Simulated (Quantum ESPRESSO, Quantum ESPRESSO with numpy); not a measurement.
## CaMoO4 (powellite): Seebeck coefficient, 300 K against p-type doping, fitted and tested on a withheld row

System: CaMoO4 (powellite), 2 Ca, 2 Mo and 8 O in the cell, space group I4_1/a. Cell as run: a = 6.804, b = 6.804, c = 6.804 Å, angles 134.9, 134.9, 65.8°, 12 atoms. From the study “Band extrema and thermoelectric coefficients of CaMoO4 (powellite)”.

Method: DFT PBEsol, scalar-relativistic, plane waves, PseudoDojo norm-conserving pseudopotentials (Quantum ESPRESSO 7.5). Settings shared by all rows: cutoff 84 Ry. Semilocal functionals usually give gaps that are too small, and light masses that are too light along with them. Spin–orbit coupling is left out, which can shift and split bands of the heavier elements.

Mean of the diagonal.

Results; the value marked ? is withheld:

```
p-type doping (cm⁻³)  Seebeck coefficient, 300 K (μV/K)
            1.000e17                              912.7
            1.000e18                              714.3
            3.000e18                              619.7
            1.000e19                              516.2
            3.000e19                                  ?
            1.000e20                              321.4
            3.000e20                              233.9
            1.000e21                              150.7
```

What Seebeck coefficient, 300 K should the row at p-type doping = 3.000e19 cm⁻³ hold? Fit a suitable law to the other rows.

**Law.** For a non-degenerate semiconductor the Seebeck coefficient moves by (k/e) ln 10 = 198 μV/K for each decade of carriers, a straight line in log10 n. Only rows with |S| over 200 μV/K (a picked bound, near the onset of degeneracy) and past any maximum of |S| are used. In symbols, S = c0 + c1 log10 n, with Seebeck coefficient, 300 K in μV/K.

**Fit.** Least squares on 6 rows: the means are 18.8257 for log10 n and 553.033 for the value; the sums about the means are Sxx = 8.27271 and Sxy = -1618.46. So c1 = Sxy/Sxx = -195.639 and c0 = 553.033 − c1 × 18.8257 = 4236.06.

```csv
p-type doping (cm⁻³),log10 n,computed,fit,computed − fit
1.000e17,17,912.7,910.20,2.50
1.000e18,18,714.3,714.56,-0.26
3.000e18,18.477,619.7,621.24,-1.54
1.000e19,19,516.2,518.92,-2.72
1.000e20,20,321.4,323.28,-1.88
3.000e20,20.477,233.9,229.96,3.94
```

The slope is -196 μV/K a decade, 99 % of the non-degenerate 198.

**Prediction.** At p-type doping = 3.000e19 cm⁻³, log10 n = 19.477, so the law predicts 425.60 μV/K. The computed value is 422.4 μV/K, 3.20 below the prediction (0.8 % of it). The row lies between fitted rows, so this is an interpolation. The miss is 1.3 times the rms residual of the fit, 2.42.

Measured cost of this study's runs, whether or not they are used above (Quantum ESPRESSO's pw.x, PBEsol, CaMoO4, 12 atoms, cutoff 84 Ry), all on 4 MPI ranks of Intel Xeon 6975P-C (Granite Rapids), shared host:

| run | k-mesh | dense mesh | runs | wall time |
| --- | --- | --- | --- | --- |
| SCF | 6×6×6 | – | 2 | 4.4 to 7.4 min each |
| states at fixed density | 10×10×10 | 10×10×10 | 1 | 16 min |
| bands at fixed density | – | – | 1 | 9.8 min |

Each time is that of one step. Some steps read the files of earlier runs, which need not all be listed here.

[Launcher and loader lines and one remark on files are left out of these logs.]

[Logs are printed without paths, hosts, clocks, repeated set-up lines and the standing remarks that a program may print on its own settings, such as how far it seeks lower states.]

[Hosts, paths, dates, database ids (printed as entryN), source tags and the programs' standing remarks are cut or masked in the printed files.]
